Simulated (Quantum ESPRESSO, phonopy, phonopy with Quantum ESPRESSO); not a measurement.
Entries from a set of simulations; values are calculated unless marked as measured.

### CaO (Fm-3m): phonons against volume

Symmetry: Fm-3m, No. 225, cubic system. Conventional cell: a = 4.709 Å, b = 4.709 Å, c = 4.709 Å, α = 90.00°, β = 90.00°, γ = 90.00°. Ca has 6 O at 2.35 Å nearest. O has 6 Ca at 2.35 Å nearest. Farther neighbours and most contacts between anions are not listed.

```xyz
2
Lattice="0.0000 2.3545 2.3545 2.3545 0.0000 2.3545 2.3545 2.3545 0.0000" Properties=species:S:1:pos:R:3 pbc="T T T"
Ca    0.0000    0.0000    0.0000
O     2.3545    2.3545    2.3545
```

```yaml
method: DFT LDA, scalar-relativistic, plane waves, GBRV ultrasoft pseudopotentials
program: Quantum ESPRESSO 7.5, phonopy with Quantum ESPRESSO 4.10.0 / 7.5 and phonopy 4.10.0
settings_of_one_run: cutoff 45 Ry, 6×6×6 k-mesh, fixed occupations, 2×2×2 supercell, supercell k mesh 3×3×3, displacement 0.02 Å
notes: The printed pressures lie 0.11 GPa below −dE/dV of the same runs on average, in a series that spans 9.9 GPa: energy and stress disagree, as they do when the basis is incomplete, so the pressures are not converged.
volume_expansion_coefficient_at_300_k: 34.97 1e-6/K
isothermal_bulk_modulus_at_300_k: 120.7 GPa
c_p_at_300_k: 21.36 J/mol-atom/K
grueneisen_parameter_at_300_k: 1.605
mean_mode_grueneisen_parameter_at_300_k: 1.55
```

Near room temperature CaO expands by 35.0 × 10⁻⁶/K in volume by LDA, with C_P = 21.4 J/(mol K) per mole of atoms and B_T = 121 GPa. The q-mesh is coarse, and the expansion can converge slowly with it.

Measured cost of this study's runs, whether or not they are used above (LDA, CaO, cutoff 45 Ry), on shared hosts:

| program | run | atoms | k-mesh | supercell | hardware | runs | wall time |
| --- | --- | --- | --- | --- | --- | --- | --- |
| Quantum ESPRESSO's pw.x | SCF | 2 | 6×6×6 | – | 8 MPI ranks of Arm Neoverse V1 | 7 | 1.6 to 2 s each |
| Quantum ESPRESSO's pw.x | cell relaxation | 2 | 6×6×6 | – | 8 MPI ranks of Arm Neoverse V1 | 1 | 5.5 s |
| Quantum ESPRESSO's ph.x | phonons by linear response | 2 | 6×6×6 | – | 8 MPI ranks of Arm Neoverse V1 | 6 | 17 to 19 s each |
| Quantum ESPRESSO's pw.x | SCF | 16 in the unit cell | 3×3×3 | 2×2×2 | 4 MPI ranks of Arm Neoverse V1 | 7 | 59 to 68 s each |

Each time is that of one step. Some steps read the files of earlier runs, which need not all be listed here.

[Logs are printed without paths, hosts, clocks, repeated set-up lines and the standing remarks that a program may print on its own settings, such as how far it seeks lower states.]

[Hosts, paths, dates, database ids (printed as entryN), source tags and the programs' standing remarks are cut or masked in the printed files.]

[A step with changed settings may run another functional than the one named; its input shows which.]
